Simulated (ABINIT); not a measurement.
# Light absorption in a thin K₂S film on a transparent substrate: ray sum and interference

A crystal that absorbs strongly above its edge must be made into a thin film before any light gets through it to be measured. The experimenter then needs to know what share of the light a K₂S film absorbs, and whether reflections may be added as intensities or must be added as waves. The phase treated here is the cubic antifluorite one, so a single scalar dielectric function serves for every direction of polarisation.

## From the wave equation to a film

**Complex index.** In a linear, non-magnetic medium, light of vacuum wavelength $\lambda$ obeys

$$\frac{d^2E}{dz^2}+\left(\frac{2\pi}{\lambda}\right)^2\varepsilon E=0,\qquad E\propto e^{2\pi iNz/\lambda},\qquad N^2=\varepsilon .$$

With $N=n+i\kappa$ and $\varepsilon=\varepsilon_1+i\varepsilon_2$, the real and imaginary parts give $n^2-\kappa^2=\varepsilon_1$ and $2n\kappa=\varepsilon_2$, while the modulus gives $n^2+\kappa^2=|\varepsilon|$. Hence

$$n=\sqrt{\frac{|\varepsilon|+\varepsilon_1}{2}},\qquad \kappa=\frac{\varepsilon_2}{2n}.$$

The intensity goes as $|E|^2\propto e^{-\alpha z}$, with $\alpha=4\pi\kappa/\lambda$.

**One face.** At normal incidence $E$ and $dE/dz$ are continuous, so $1+r=t$ and $N_1(1-r)=N_2t$. Eliminating $t$ gives

$$r=\frac{N_1-N_2}{N_1+N_2},\qquad R=|r|^2 .$$

**Adding intensities.** A share $1-R_1$ enters the film. The first pass absorbs the fraction $1-\tau$ of it, where $\tau=e^{-\alpha d}$. The back face returns $R_2\tau$, of which the second pass again absorbs the fraction $1-\tau$. Each full round trip multiplies the intensity by $R_1R_2\tau^2$, so

$$A=(1-R_1)(1-\tau)(1+R_2\tau)\sum_{m=0}^{\infty}(R_1R_2\tau^2)^m=\frac{(1-R_1)(1-\tau)(1+R_2\tau)}{1-R_1R_2\tau^2}.$$

Two approximations enter here: phases are ignored, and each face is taken to transmit, for light arriving from inside the film, exactly the share it does not reflect ($1-R_2$ at the back, $1-R_1$ at the front).

**Adding amplitudes.** A round trip multiplies the amplitude by $p=e^{4\pi iNd/\lambda}$, with $|p|=\tau$. Seen from inside, the front face reflects with $-r_1$, and the product of its two transmission amplitudes is $1-r_1^2$. The sum over passes is

$$r=r_1+(1-r_1^2)\,r_2p\sum_{m=0}^{\infty}(-r_1r_2p)^m=\frac{r_1+r_2p}{1+r_1r_2p}.$$

This is Airy's formula. The transmitted series has the same denominator, so with $t_1=1+r_1$ and $t_2=1+r_2$,

$$T=\frac{n_s|t_1t_2|^2\,|p|}{|1+r_1r_2p|^2},\qquad A=1-|r|^2-T .$$

**Coating.** For a lossless layer of index $n_c$ and thickness $\lambda/4n_c$, $p=-1$. Airy's formula for this layer on a thick medium of index $N$ reduces to

$$r=\frac{N-n_c^2}{N+n_c^2}.$$

For real $N=n$ this vanishes at $n_c=\sqrt n$.

## The film in numbers

The dielectric function was computed for the measured cell; starting structures of one or more of the runs came from the Crystallography Open Database.

| quantity | symbol | value | unit | origin |
| --- | --- | --- | --- | --- |
| origin of the cell | $\text{cell}$ | measured (diffraction) | – | structure |
| k-point mesh of the calculation | $\mathbf{k}$ | 8×8×8 | – | setting of the run |
| Lorentzian broadening of the spectrum | $\eta$ | 0.05 | eV | setting of the run |
| least direct gap | $E_g^{dir}$ | 2.597 | eV | computed [1] |
| photon energy | $E$ | 3.63 | eV | chosen condition |
| ε₁ at that energy | $\varepsilon_1$ | 3.931 | – | computed [2] |
| ε₂ at that energy | $\varepsilon_2$ | 2.023 | – | computed [2] |
| film thickness | $d$ | 70 | nm | chosen condition |
| refractive index of the substrate | $n_s$ | 1.45 | – | chosen condition |

[1] Computed: ABINIT 10.8.3, DFT, PBE, plane waves with norm-conserving potentials (PseudoDojo), scalar-relativistic, ground state, bands on a dense mesh and velocity matrix elements.

[2] Computed: ABINIT 10.8.3, DFT, PBE, plane waves with norm-conserving potentials (PseudoDojo), scalar-relativistic, independent-particle linear optical response without local fields.

Constants: $hc$ = 1239.8 eV nm.

The wavelength is

$$\lambda=\frac{hc}{E}=\frac{1239.8\ \text{eV nm}}{3.63\ \text{eV}}=341.5\ \text{nm}.$$

The optical constants follow:

$$|\varepsilon|=\sqrt{3.931^2+2.023^2}=4.421,$$

$$n=\sqrt{\frac{4.421+3.931}{2}}=2.044,\qquad \kappa=\frac{2.023}{2\times2.044}=0.4949 .$$

With $1\ \text{nm}^{-1}=10^7\ \text{cm}^{-1}$,

$$\alpha=\frac{4\pi\times0.4949}{341.5\ \text{nm}}\times10^7\ \frac{\text{nm}}{\text{cm}}=1.82\times10^5\ \text{cm}^{-1}.$$

The absorption depth $1/\alpha$ is about 55 nm, somewhat less than the film thickness. One pass transmits

$$\tau=\exp\left(-1.82\times10^5\ \text{cm}^{-1}\times70\times10^{-7}\ \text{cm}\right)=0.280 .$$

The two faces reflect

$$R_1=\frac{(2.044-1)^2+0.4949^2}{(2.044+1)^2+0.4949^2}=\frac{1.335}{9.511}=0.140,$$

$$R_2=\frac{(2.044-1.45)^2+0.4949^2}{(2.044+1.45)^2+0.4949^2}=\frac{0.5978}{12.45}=0.0480 .$$

A single pass absorbs

$$A_1=(1-0.140)(1-0.280)=0.619,$$

and all passes together absorb

$$A=\frac{(1-0.140)(1-0.280)(1+0.0480\times0.280)}{1-0.140\times0.0480\times0.280^2}=\frac{0.6275}{0.9995}=0.628 .$$

The quarter-wave rule gives the coating

$$n_c=\sqrt{2.044}=1.43,\qquad d_c=\frac{341.5\ \text{nm}}{4\times1.43}=59.7\ \text{nm}.$$

Because the film absorbs, the cancellation is incomplete. Putting $n_c^2=n$ into the coating formula leaves $r=i\kappa/(2n+i\kappa)$, a reflectivity of about 0.01. The coating therefore removes roughly nine tenths of the front-face reflection; full cancellation needs a slightly different index and thickness.

For the coherent sum, the round-trip path in wavelengths is

$$\frac{2nd}{\lambda}=\frac{2\times2.044\times70}{341.5}=0.838 .$$

Thus $p$ has modulus $\tau$ and phase $2\pi\times0.838$. In the last row below, the two columns hold $R$ and $T$.

amplitudes for the coherent sum: r = (r₁ + r₂p)/(1 + r₁r₂p), with R = ∣r∣², T = n_s∣t₁t₂∣²∣p∣/∣1 + r₁r₂p∣², t₁ = 1 + r₁, t₂ = 1 + r₂ (from n, κ, d and λ above):

| quantity | real part | imaginary part |
| --- | --- | --- |
| r₁ = (1 − N)/(1 + N) | −0.360 | −0.104 |
| r₂ = (N − n_s)/(N + n_s) | 0.186 | 0.115 |
| p = exp(4πiNd/λ) | 0.147 | −0.238 |
| R and T of the film | 0.116 | 0.253 |

The coherent absorbed share is $1-0.116-0.253=0.631$.

| step | symbol | value | unit |
| --- | --- | --- | --- |
| wavelength | $\lambda$ | 341.5 | nm |
| modulus of ε | $∣\varepsilon∣$ | 4.421 | – |
| refractive index | $n$ | 2.044 | – |
| extinction coefficient | $\kappa$ | 0.4949 | – |
| absorption coefficient | $\alpha$ | 1.82×10⁵ | 1/cm |
| transmission of one pass | $\tau$ | 0.280 | – |
| reflectivity of the front face | $R_1$ | 0.140 | – |
| reflectivity of the back face | $R_2$ | 0.0480 | – |
| absorbed share, single pass | $A_1$ | 0.619 | – |
| absorbed share, all passes added as intensities | $A$ | 0.628 | – |
| index of the ideal coating | $n_c$ | 1.43 | – |
| its thickness | $d_c$ | 59.7 | nm |
| optical thickness of the film in half wavelengths | $2nd/\lambda$ | 0.838 | – |

| quantity | model | reference value | unit | model less reference |
| --- | --- | --- | --- | --- |
| absorbed share, all passes | 0.628 | 0.631 (a) | – | −0.0030 (−0.5 %) |
| absorbed share, single pass | 0.619 | 0.631 (a) | – | −0.012 (−1.9 %) |
| front-face reflectivity, against the reflectance of the whole film | 0.140 | 0.116 (a) | – | +0.0240 (+21 %) |

(a) Exact coherent solution for the same film (Airy's formula with the complex index).

## What interference changes

The reference uses the same film and the same optical constants, so it tests the ray sum and not the description of K₂S. The absorbed share is only 0.003 too low, but this closeness rests on a cancellation.

The film has a higher index than its surroundings on both sides, so $r_1$ and $r_2$ have opposite signs. A round trip of a whole wavelength would set the two reflections against each other, and half a wavelength would make them add. At 0.838 they partly cancel. The ray sum would instead add about 0.003 to $R_1$ for light returning from the back face. Interference thus lowers the reflectance by nearly 0.03.

Most of that light is transmitted, not absorbed: the ray sum sends about 0.23 into the substrate, the coherent sum 0.253. The derivation shows two causes of similar size. The denominator $|1+r_1r_2p|^2$ is about 0.96, which raises $T$ by about 0.01. The other cause is the back face. The energy flux there is proportional to $\mathrm{Re}[(1+r_2)N^*(1-r_2^*)]$, so the transmitted share of the arriving light is

$$1-R_2+\frac{2\kappa}{n}\,\mathrm{Im}\,r_2 ,$$

and not $1-R_2$. The last term is about 0.06; multiplied by the arriving share $(1-R_1)\tau$, it adds another 0.01.

For this film, then, rays suffice for the absorbed share, but a measured reflectance or transmittance has to be analysed with Airy's formula.

## How far the numbers describe K₂S

The larger doubt lies in $\varepsilon$. The photon is about 1 eV above the computed direct gap, and semilocal functionals commonly place the gap of an ionic sulfide too low by one or two eV. The real crystal may therefore be nearly transparent at this wavelength. The result is better read as an example of absorption about 1 eV above the edge than as a prediction for 341.5 nm.

Even with the edge in the right place, excitons would reshape the spectrum, and an 8×8×8 mesh with 0.05 eV broadening can leave sampling ripples at a single energy. At fixed $R_1$, a relative change $\delta\alpha/\alpha$ shifts the single-pass share by $(1-R_1)\tau\alpha d\,(\delta\alpha/\alpha)$, or about $0.3\,\delta\alpha/\alpha$. An error of 30 % in $\alpha$ thus moves the answer by about 0.1, far more than interference does.

## Range of validity

- **Thickness and coherence.** The ray sum needs $\kappa\ll n$ and scrambled phases: a round-trip path longer than the coherence length, or an optical thickness $nd$ that varies over half a wavelength or more. A smooth film as thin as this one needs the coherent sum even in broadband light. When $\alpha d\gg1$, both sums tend to $1-R_1$.
- **Surface and size.** Airy's formula needs flat, parallel faces. Roughness brings in scattering, and in films a few nanometres thick confinement changes $\varepsilon$ itself.
- **Temperature and coupling.** Heating shifts and broadens the edge. Phonon-assisted absorption across an indirect gap is not included; it matters mainly below the direct edge. Strong electron–hole coupling calls for an excitonic dielectric function.
- **Doping and intensity.** Free carriers and defects add absorption below the edge, and intense light makes $\varepsilon$ depend on the field. The film formulas survive the first change with a new $\varepsilon$; the second requires a nonlinear wave equation.

Wall times in the study that this comes from, which may hold more runs than are used here (ABINIT, PBE, K2S, 3 atoms, k-mesh 8×8×8, cutoff 70 Ry), on shared hosts:

| run | hardware | wall time |
| --- | --- | --- |
| SCF | 4 MPI ranks of Intel Xeon 6975P-C (Granite Rapids) | 96 s |
| optical spectrum | 4 threads of Intel Xeon 6975P-C (Granite Rapids) | 0.8 s |

Each time is that of one step. Some steps read the files of earlier runs, which need not all be listed here.
